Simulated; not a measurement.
## WSe2 (P6_3/mmc): a band-gap study from PBE to G0W0 at the band limit

Aim: a best estimate of the quasiparticle gap of WSe2 (P6_3/mmc), with each correction and its cost laid out.

Program: an electronic-structure code. Level of theory: density functionals, hybrids, G0W0, plane waves, PAW. Results are calculated unless marked as measured.

The database entry behind the starting cell differs from later determinations by our own check (a about 0.2 % long), so it need not match the best structure at ambient conditions.

## 1. Set-up

Symmetry: P6_3/mmc, No. 194, hexagonal system. Conventional cell: a = 3.290 Å, b = 3.290 Å, c = 12.970 Å, α = 90.00°, β = 90.00°, γ = 120.00°. Nearest to W lie 6 Se at 2.53 Å. Nearest to Se lie 3 W at 2.53 Å. Farther neighbours and most contacts between anions are not listed.

As a file:

```cif
data_structure
_symmetry_space_group_name_H-M 'P6_3/mmc'
_symmetry_Int_Tables_number 194
_cell_length_a 3.2900
_cell_length_b 3.2900
_cell_length_c 12.9700
_cell_angle_alpha 90.000
_cell_angle_beta 90.000
_cell_angle_gamma 120.000
_cell_volume 121.58
loop_
_atom_site_label
_atom_site_type_symbol
_atom_site_symmetry_multiplicity
_atom_site_Wyckoff_symbol
_atom_site_fract_x
_atom_site_fract_y
_atom_site_fract_z
_atom_site_occupancy
W1 W 2 c 0.33333 0.66667 0.25000 1
Se1 Se 4 f 0.33333 0.66667 0.62100 1
```

The cell and positions come from the Crystallography Open Database and are kept as given unless a step says otherwise. Spin-orbit coupling is left out unless a step names it. The default PAW set here is soft_2. Its files were made with PBE.

## 2. PBE bands

The cheap functional maps the bands first; the places of the edges decide which points the dearer methods must see.

This step: DFT, PBE, plane waves, PAW.

File input.yaml:

```yaml
crystal:
  lattice:
    - [3.29, 0.0, 0.0]
    - [-1.645, 2.8492235785, 0.0]
    - [0.0, 0.0, 12.97]
  atoms:
    - { symbol: W, position: [0.3333333333, 0.6666666667, 0.25] }
    - { symbol: W, position: [0.6666666667, 0.3333333333, 0.75] }
    - { symbol: Se, position: [0.3333333333, 0.6666666667, 0.621] }
    - { symbol: Se, position: [0.6666666667, 0.3333333333, 0.121] }
    - { symbol: Se, position: [0.3333333333, 0.6666666667, 0.879] }
    - { symbol: Se, position: [0.6666666667, 0.3333333333, 0.379] }
kpoints:
  mp_grid: { grid: [12, 12, 2] }
  band_path:
    path:
      - [[0.0, 0.0, 0.0], [0.5, 0.0, 0.0], [0.33333333, 0.33333333, 0.0], [0.0, 0.0, 0.0], [0.0, 0.0, 0.5], [0.5, 0.0, 0.5], [0.33333333, 0.33333333, 0.5], [0.0, 0.0, 0.5]]
      - [[0.5, 0.0, 0.5], [0.5, 0.0, 0.0]]
      - [[0.33333333, 0.33333333, 0.5], [0.33333333, 0.33333333, 0.0]]
    npoints: 10
hamiltonian:
  xc: pbe
scf:
  occupations: { method: fermi_dirac, width: 0.02 }
  n_extra_bands: 6
output:
  eigenvalues: true
  write_density: true
  write_potential: true
  elf: true
  volumetric_format: npy
```

Started as:

```sh
$ dft run input.yaml --threads 4 --pin off --max-ram 138240MiB --backend cuda --events-out ev --progress --plain --runs-dir out --devices 1 --max-vram 26GiB  # rebuilt from the run's record
```

Numbers of over 12 decimals in the logs are rounded to 6 here.

The log of the run:

```text
scf.n_extra_bands = 6 over 46 filled bands (N_el = 92.0): the run solves 52 bands
GPUs: using 1 of 1 available (devices: 1).
Engine: dft, x86_64-unknown-linux-gnu
Pseudopotentials: kind: paw
Pseudopotential: W, paw, valence charge 14, recommended cutoff 420 eV (normal), W.paw
Pseudopotential: Se, paw, valence charge 16, recommended cutoff 420 eV (normal), Se.paw
Functional definition: PBE
  parameter kappa = 0.804
  parameter beta = 0.066725
  exchange = pbe_x(kappa = kappa, mu = beta*pi^2/3)
  correlation = pbe_c(beta = beta)
device memory: the entry about to start is reckoned to put 4.1 GiB on a device that reports 67.7 GiB free (of which the cap on the GPU budget leaves the run 26.0 GiB)
GPU FFT provider: cuFFT
GPU libraries: cuBLAS 13.8.2, cuFFT 12.4.0, cuSOLVER 12.3.4
Crystal: 6 atoms, lattice volume = 121.580 Å³
Basis set: ecut = 420 eV, 2419 PW (Γ)
Bands: 52, of which v1, the nominal top of the filled ones, is band 46 counted from 1 (45 counted from 0)
Symmetry: 24 space group operations
Space group: P63/mmc (ITA 194), of the structure as read, at distance tolerance 5.0e-5 Å
k-points: 38 of 288
Non-local potential: W, projectors of the file, l = 0: 3, l = 1: 2, l = 2: 2, l = 3: 1
Non-local potential: Se, projectors of the file, l = 0: 2, l = 1: 2, l = 2: 3, l = 3: 1
PAW form: soft (Blöchl's): semilocal exchange-correlation on the pseudo side does not see the compensation charge
PAW one-centre angular grid: W, 590 points (default); XC on 64 Gauss nodes
PAW one-centre angular grid: Se, 590 points (default); XC on 64 Gauss nodes
Initial density: superposition of atomic densities (neutral atoms: chi_scale 0, normalization atom), corrected by the library's trained network
Initial wavefunctions: pseudopotential atomic-orbital guess
GPU buffer pool allocated for 51840 grid points (all kernels)
GPU transforms: local potential and band sums: pruned to the plane-wave sphere, on 24×24×90
Functional: x = pbe(κ = 0.804, μ = 0.219515), c = pbe(β = 0.066725)
SCF iter   1: F=—  HF=-42649.195806 eV  |F-HF|=—  |Δ(HF+E_count)|=         —  Δρ=4.31e-3  dr2=5.43e-3  ethr=1.77e-3  ⟨swp⟩=6.0  Hψ=6975  notcnv=0
preconditioner: auto → Resta (q_TF=auto, 2.604 Å⁻¹)  ε∞=7.4  [insulator: Δε(μ)=0.971 eV  Ē_g=7.989 eV  σ=0.020 eV  W_gap=1.00  n_scr=40 (ndim 8)  ℏωp=20.2 eV  f_vac=0.044  D(μ)=0.00/eV (n_scr^D=0)  ε∞_Penn≈7.4]
SCF iter   2: F=—  HF=-42649.204456 eV  |F-HF|=—  |Δ(HF+E_count)|=   8.65e-3  Δρ=2.52e-3  dr2=1.82e-3  ethr=5.90e-6  ⟨swp⟩=2.0  Hψ=3480  notcnv=0  defer=19
SCF iter   3: F=—  HF=-42649.208912 eV  |F-HF|=—  |Δ(HF+E_count)|=   4.46e-3  Δρ=3.30e-4  dr2=2.88e-4  ethr=1.98e-6  ⟨swp⟩=2.0  Hψ=2870  notcnv=0  defer=19
SCF iter   4: F=—  HF=-42649.208990 eV  |F-HF|=—  |Δ(HF+E_count)|=   7.78e-5  Δρ=8.66e-5  dr2=3.67e-6  ethr=3.13e-7  ⟨swp⟩=2.0  Hψ=3600  notcnv=0  defer=19
SCF iter   5: F=—  HF=-42649.209008 eV  |F-HF|=—  |Δ(HF+E_count)|=   1.74e-5  Δρ=2.94e-5  dr2=6.24e-7  ethr=3.99e-9  ⟨swp⟩=2.0  Hψ=3395  notcnv=0  defer=19
SCF iter   6: F=-42649.209009 eV  HF=-42649.209009 eV  |F-HF|=6.74e-8  |Δ(HF+E_count)|=   1.64e-6  Δρ=7.42e-6  dr2=7.64e-8  ethr=1.09e-10  ⟨swp⟩=2.9  Hψ=6121  notcnv=0
SCF 1 converged in 6 iterations: F = -42649.209009 eV  dr2 = 7.64e-8
[...]
device memory: the entry about to start is reckoned to put 6.9 GiB on a device that reports 67.7 GiB free (of which the cap on the GPU budget leaves the run 26.0 GiB)
NSCF: frozen V_eff on 93 k-points, pencils in batches of 32, up to order 232
SCF converged after 6 iterations
Free energy (F): -42649.209009 eV
Harris-Foulkes:  -42649.209009 eV  (|F-HF|=6.74e-8)
Internal energy: -42649.209009 eV  (E = F + TS)
E sigma→0 (E₀):  -42649.209009 eV
Fermi energy:    13.426764 eV
--- Per-component energies (eV) ---
  E_band       = -1683.245191
  E_kinetic    = 1379.655177
  E_local      = -11426.392972  (includes V_loc(G=0)·N_el)
  E_nonlocal   = -2379.712502
  E_hartree    = 5496.521539
  E_xc         = -953.321397
  E_vxc        = -873.931565  (∫ρ·V_xc dr)
  E_paw        = -24771.110923  (= ΣΔE_a)
  E_vpaw       = 624.109434  (= ΣTr[D̂ρ^β])
  E_aug_tail   = -0.002475  (compensation charges beyond the density's cutoff)
  E_ewald      = -9994.845457
  E_smearing   = -0.000000  (= −TS)
  E_closure    = -0.000000  (closes the sum)
  Σ components = -42649.209009   (vs F -42649.209009, Δ=0.00e0)
--- Band table (eV; the first three rows and the last of 38) ---
  k-point 0: bands = [... 42 lower, 11.4570, 11.8529, 11.8903, 12.9575, 15.5965, 15.5965, 15.6470, 15.6470, ... 2 higher]
  k-point 1: bands = [... 42 lower, 11.4294, 11.4294, 12.7410, 12.7410, 15.6020, 15.6020, 15.6020, 15.6020, ... 2 higher]
  k-point 2: bands = [... 42 lower, 11.3931, 11.8773, 12.0810, 12.7852, 15.3666, 15.4010, 15.4479, 15.5227, ... 2 higher]
  k-point 37: bands = [... 42 lower, 10.2229, 10.2229, 12.6170, 12.6170, 14.2840, 14.2840, 15.3886, 15.3886, ... 2 higher]
```

The job ended after 13 s (1 × NVIDIA H100 80GB HBM3 (shared by 3 runs) with 4 threads of AMD EPYC 7R13 (Zen 3), shared host; peak memory 1 GiB).

The column dr2 measures how far the density is from self-consistency, as an energy; F and HF (Harris–Foulkes) agree once it is small.

Numbers from this step:

| Item | Value |
| --- | --- |
| filled bands | 46 |
| gap | 0.9743 eV |
| valence top at | Γ |
| conduction bottom at | k = (0.167, 0.167, 0.000) |
| least direct gap | 1.527 eV |

The gap is indirect, with the least direct gap 0.55 eV higher.

Electronic bands along the path, in eV, zero at the top of the highest nominally filled band:

```
    point  band 43  band 44  band 45  band 46  band 47  band 48  band 49  band 50
        Γ    -1.50    -1.10    -1.07     0.00     2.64     2.64     2.69     2.69
  halfway    -1.86    -1.52    -1.35    -1.22     1.33     1.99     2.24     2.26
        M    -1.43    -1.36    -1.28    -1.11     2.13     2.17     2.31     2.65
  halfway    -2.65    -2.26    -0.85    -0.57     1.84     1.96     2.54     2.63
        K    -2.55    -2.55    -0.45    -0.20     1.33     1.33     1.90     3.08
  halfway    -1.70    -1.49    -1.14    -1.10     0.97     1.86     2.03     2.05
        Γ    -1.50    -1.10    -1.07     0.00     2.64     2.64     2.69     2.69
  halfway    -1.51    -1.51    -0.55    -0.05     2.64     2.64     2.66     2.66
        A    -1.53    -1.53    -0.22    -0.22     2.64     2.64     2.64     2.64
  halfway    -1.90    -1.90    -1.23    -1.23     1.72     1.72     2.10     2.10
        L    -1.34    -1.34    -1.24    -1.24     2.14     2.14     2.51     2.51
  halfway    -2.54    -2.54    -0.70    -0.70     1.90     1.90     2.64     2.64
        H    -2.73    -2.73    -0.34    -0.34     1.33     1.33     2.43     2.43
  halfway    -1.66    -1.66    -1.12    -1.12     1.37     1.37     2.15     2.15
        A    -1.53    -1.53    -0.22    -0.22     2.64     2.64     2.64     2.64
jump to L    -1.34    -1.34    -1.24    -1.24     2.14     2.14     2.51     2.51
  halfway    -1.40    -1.32    -1.29    -1.15     2.13     2.16     2.38     2.61
        M    -1.43    -1.36    -1.28    -1.11     2.13     2.17     2.31     2.65
jump to H    -2.73    -2.73    -0.34    -0.34     1.33     1.33     2.43     2.43
  halfway    -2.63    -2.63    -0.42    -0.25     1.33     1.33     2.05     2.88
        K    -2.55    -2.55    -0.45    -0.20     1.33     1.33     1.90     3.08
```

Electrostatic potential energy in the ac plane at fractional y = 0.333, with atoms of W and Se within 0.2 Å of it. With pseudopotentials it is smooth inside the atoms' cores, unlike the true potential.

Values in eV, 24 rows by 14 columns, each cell a mean:
```
 16  16  16  16  16  16  17  17  17  17  17  17  17  17
 13  11  10  10  12  14  15  16  16  17  17  16  16  15
  8   4   2   2   6  10  13  15  15  16  15  15  14  12
 10   7   6   6   8  10  11  10   9   8   9  10  11  11
 10  12  12  12  11   7  -1 -12 -21 -25 -24 -17  -7   3
  6  11  13  13   9  -2 -21 -34 -35 -35 -35 -35 -29 -11
  7  11  13  13   9   1 -16 -30 -35 -35 -35 -34 -24  -7
 10  11  11  11  11   9   6   0  -7 -10  -9  -4   3   8
  9   5   2   3   6  10  12  13  13  12  13  13  13  12
 10   6   4   4   7  11  14  15  16  16  16  16  15  13
 15  14  13  13  14  15  16  16  17  17  17  17  16  16
 17  17  16  16  17  17  17  17  17  17  17  17  17  17
 16  17  17  17  17  16  15  14  12  11  11  13  14  15
 14  15  16  16  15  11   4  -2  -4  -3  -4  -4   0   8
 10  14  15  15  12   4  -6  -3   3   6   5   0  -6  -3
 10  13  13  13  12   6  -3  -6  -2   0  -1  -4  -6   1
  9   8   7   7   8   9   8   5   2   0   1   4   7   9
  4  -1  -4  -4   1   6  10  12  13  13  13  13  11   9
  6   2  -1   0   3   7  10  11  11  11  11  11  11   9
 10  10  10  10  10   9   5  -1  -4  -5  -4  -3   2   8
 10  13  14  14  12   4  -6  -4   2   5   4  -1  -7  -2
 11  14  15  15  13   6  -4  -5   0   3   2  -2  -6   0
 15  16  16  16  15  13   9   4   0  -1   0   2   7  12
 17  17  17  17  17  16  16  16  15  15  15  15  16  16
```
Columns run along a (3.3 Å; values clipped at the 3rd and 97th percentile), rows up along c (13.0 Å). Atoms in or near the plane, at fractional coordinates: W at (0.67, 0.75), Se at (0.67, 0.12), Se at (0.67, 0.38).

Valence density in the ac plane at fractional y = 0.333, with atoms of W and Se within 0.2 Å of it. It is the smooth field of the valence electrons, not physical close to the nuclei.

Values in e/Å³, 24 rows by 14 columns, each cell a mean:
```
 0  0  0  0  0  0  0  0  0  0  0  0  0  0
 0  0  0  0  0  0  0  0  0  0  0  0  0  0
 0  0  1  1  0  0  0  0  0  0  0  0  0  0
 0  0  0  0  0  0  0  0  0  0  0  0  0  0
 0  0  0  0  0  0  1  1  2  3  2  2  1  1
 0  0  0  0  0  1  2  4  5  5  5  5  3  1
 0  0  0  0  0  1  1  3  4  5  5  4  2  1
 0  0  0  0  0  0  0  1  1  1  1  1  1  0
 0  1  1  1  0  0  0  0  0  0  0  0  0  0
 0  0  0  0  0  0  0  0  0  0  0  0  0  0
 0  0  0  0  0  0  0  0  0  0  0  0  0  0
 0  0  0  0  0  0  0  0  0  0  0  0  0  0
 0  0  0  0  0  0  0  0  0  0  0  0  0  0
 0  0  0  0  0  0  1  1  2  3  3  2  1  0
 0  0  0  0  0  1  1  5 15 29 23  9  2  1
 0  0  0  0  0  1  1  2  7 12 10  4  1  1
 0  0  0  0  0  0  0  1  1  1  1  1  1  0
 0  1  1  1  1  0  0  0  0  0  0  0  0  0
 0  1  1  1  0  0  0  0  0  0  0  0  0  0
 0  0  0  0  0  0  1  1  1  2  2  1  1  1
 0  0  0  0  0  1  1  4 13 24 19  8  2  1
 0  0  0  0  0  0  1  3 10 18 14  6  2  1
 0  0  0  0  0  0  0  1  1  1  1  1  0  0
 0  0  0  0  0  0  0  0  0  0  0  0  0  0
```
Columns run along a (3.3 Å), rows up along c (13.0 Å). Atoms in or near the plane, at fractional coordinates: W at (0.67, 0.75), Se at (0.67, 0.12), Se at (0.67, 0.38).

## 3. PBE+SOC

The many-body steps leave out spin-orbit coupling, so its effect is taken from a two-component run, with twice the bands.

This step: DFT, PBE with spin-orbit coupling, plane waves, PAW.

input.yaml, the sections that differ from step 2:

```yaml
kpoints:
  mp_grid: { grid: [12, 12, 2] }
  band_path:
    path:
      - [0.0, 0.0, 0.0]
      - [0.5, 0.0, 0.0]
      - [0.33333333, 0.33333333, 0.0]
      - [0.0, 0.0, 0.5]
      - [0.5, 0.0, 0.5]
      - [0.33333333, 0.33333333, 0.5]
      - [0.1666666667, 0.1666666667, 0.0]
    npoints: 1
scf:
  occupations: { method: fermi_dirac, width: 0.02 }
  n_extra_bands: 12
magnetization:
  noncollinear: true
  spin_orbit: true
output:
  eigenvalues: true
# crystal, hamiltonian: as in step 2
```

The log of the run:

```text
[...]
GPUs: using 1 of 1 available (devices: 1).
[...]
non-collinear run that drives no moment, with spin-orbit: no starting moment large enough to seed its density (crystal.atoms[].spin), no starting occupations that ask for one, no magnetisation constraint and no magnetic field, so the semilocal B_xc is pinned to zero
[...]
GPU FFT provider: cuFFT
[...]
k-point 0: bands = [... 88 lower, 11.9672, 11.9672, 13.0235, 13.0235, 15.4283, 15.4283, 15.4820, 15.4820, ... 8 higher]
  k-point 1: bands = [... 88 lower, 12.7978, 12.7978, 12.7978, 12.7978, 15.4462, 15.4462, 15.4462, 15.4462, ... 8 higher]
  k-point 2: bands = [... 88 lower, 12.1066, 12.1066, 12.8431, 12.8431, 15.3003, 15.3003, 15.3779, 15.3779, ... 8 higher]
  k-point 37: bands = [... 88 lower, 12.4064, 12.4064, 12.8564, 12.8564, 14.2406, 14.2406, 14.2808, 14.2808, ... 8 higher]
[key lines of the parts left out:]
SCF converged after 9 iterations
Magnetization: |M| = 0.0000 μB,  M = (+0.0000, +0.0000, +0.0000) μB
Free energy (F): -42699.066690 eV
Fermi energy:    13.457944 eV
```

Wall time 8.6 s (1 × NVIDIA H100 80GB HBM3 (shared by 3 runs) with 4 threads); peak memory 1 GiB.

This step gave:

* gap: 0.9048 eV
* valence top at: Γ
* conduction bottom at: k = (0.167, 0.167, 0.000)
* least direct gap: 1.313 eV

The gap stands −0.07 eV against PBE.

## 4. HSE06

HSE06 mixes in a quarter of exact exchange at short range. Exchange couples all pairs of k points, which makes a full band path dear, so levels are read on the mesh and at chosen points.

This step: DFT, HSE06, plane waves, PAW.

input.yaml, as its differences from that of step 3:

```diff
@@ -13,3 +13,3 @@
 kpoints:
-  mp_grid: { grid: [12, 12, 2] }
+  mp_grid: { grid: [6, 6, 2] }
   band_path:
@@ -25,10 +25,11 @@
 hamiltonian:
-  xc: pbe
+  xc: hse06
 scf:
-  occupations: { method: fermi_dirac, width: 0.02 }
-  n_extra_bands: 12
-magnetization:
-  noncollinear: true
-  spin_orbit: true
+  occupations: { method: fixed }
+  n_extra_bands: 6
 output:
   eigenvalues: true
+  write_density: true
+  write_potential: true
+  elf: true
+  volumetric_format: npy
```

The log of the run:

```text
[...]
GPUs: using 1 of 1 available (devices: 1).
[...]
davidson cushion auto → on  (no smearing: the cushion is to keep the highest requested band from converging to the state above it; pin scf.eigensolver.cushion to override)
[...]
GPU FFT provider: cuFFT
GPU libraries: cuBLAS 13.8.2, cuFFT 12.4.0, cuSOLVER 12.3.4
Crystal: 6 atoms, lattice volume = 121.580 Å³
Basis set: ecut = 420 eV, 2419 PW (Γ)
[...]
Fermi energy:    12.634012 eV
[...]
--- Band table (eV; the first three rows and the last of 14) ---
  k-point 0: bands = [... 42 lower, 10.9438, 11.3276, 11.4059, 12.6340, 15.9085, 15.9085, 15.9617, 15.9617, ... 2 higher]
  k-point 1: bands = [... 42 lower, 10.9119, 10.9119, 12.3695, 12.3695, 15.9102, 15.9102, 15.9102, 15.9102, ... 2 higher]
  k-point 2: bands = [... 42 lower, 10.5129, 11.3510, 11.4050, 11.8830, 14.8410, 15.4521, 15.4583, 15.5447, ... 2 higher]
  k-point 13: bands = [... 42 lower, 9.5026, 9.5026, 12.2768, 12.2768, 14.4100, 14.4100, 15.6929, 15.6929, ... 2 higher]
[key lines of the parts left out:]
Free energy (F): -42657.166890 eV
```

The job ended after 34 s (1 × NVIDIA H100 80GB HBM3 (shared by 3 runs) with 4 threads; peak memory 1.5 GiB).

This step gave:

```yaml
gap: 1.446 eV
valence_top_at: Γ
conduction_bottom_at: k = (0.167, 0.167, 0.000)
least_direct_gap: 1.985 eV
```

The gap stands +0.47 eV against PBE.

## 5. HSE06+SOC

This step: DFT, HSE06 with spin-orbit coupling, plane waves, PAW.

input.yaml, as its differences from that of step 4:

```diff
@@ -27,4 +27,7 @@
 scf:
-  occupations: { method: fixed }
-  n_extra_bands: 6
+  occupations: { method: fermi_dirac, width: 0.02 }
+  n_extra_bands: 12
+magnetization:
+  noncollinear: true
+  spin_orbit: true
 output:
```

The log of the run:

```text
[...]
GPUs: using 1 of 1 available (devices: 1).
[...]
GPU FFT provider: cuFFT
GPU libraries: cuBLAS 13.8.2, cuFFT 12.4.0, cuSOLVER 12.3.4
Crystal: 6 atoms, lattice volume = 121.580 Å³
Basis set: ecut = 420 eV, 2419 PW (Γ)
Bands: 104, of which v1, the nominal top of the filled ones, is band 92 counted from 1 (91 counted from 0)
Symmetry: 24 space group operations + 24 with time reversal
[...]
--- Band table (eV; the first three rows and the last of 14) ---
  k-point 0: bands = [... 88 lower, 11.5420, 11.5420, 12.7126, 12.7126, 15.7207, 15.7207, 15.7774, 15.7774, ... 8 higher]
  k-point 1: bands = [... 88 lower, 12.4393, 12.4393, 12.4393, 12.4393, 15.7388, 15.7388, 15.7388, 15.7388, ... 8 higher]
  k-point 2: bands = [... 88 lower, 11.4829, 11.4829, 11.9387, 11.9387, 14.8415, 14.8415, 15.3613, 15.3613, ... 8 higher]
  k-point 13: bands = [... 88 lower, 12.0202, 12.0202, 12.5741, 12.5741, 14.3762, 14.3762, 14.3877, 14.3877, ... 8 higher]
[key lines of the parts left out:]
Magnetization: |M| = 0.0000 μB,  M = (+0.0000, +0.0000, +0.0000) μB
Free energy (F): -42666.091757 eV
Fermi energy:    13.375082 eV
```

The job ended after 2.1 min (1 × NVIDIA H100 80GB HBM3 (shared by 3 runs) with 4 threads; peak memory 3.1 GiB; 6.2 min of CPU time).

This step gave:

| Property | Result |
| --- | --- |
| gap | 1.360 eV |
| valence top at | Γ |
| conduction bottom at | k = (0.167, 0.167, 0.000) |
| least direct gap | 1.733 eV |

The gap stands −0.09 eV against HSE06.

(Part 1 of 3 ends here.)

[Paths, hosts, dates, memory and timing lines, banners, echoed tables and standing remarks are left out of the program output.]

[Logs are printed without paths, hosts, clocks, repeated set-up lines and the standing remarks that a program may print on its own settings, such as how far it seeks lower states.]

[Runs of the session that timed out or met a known fault of the program may be left out.]

[Cells called generated may have been cut or substituted from an entry of the Crystallography Open Database or the Materials Project.]

[Hosts, paths, dates, database ids (printed as entryN), source tags and the programs' standing remarks are cut or masked in the printed files.]
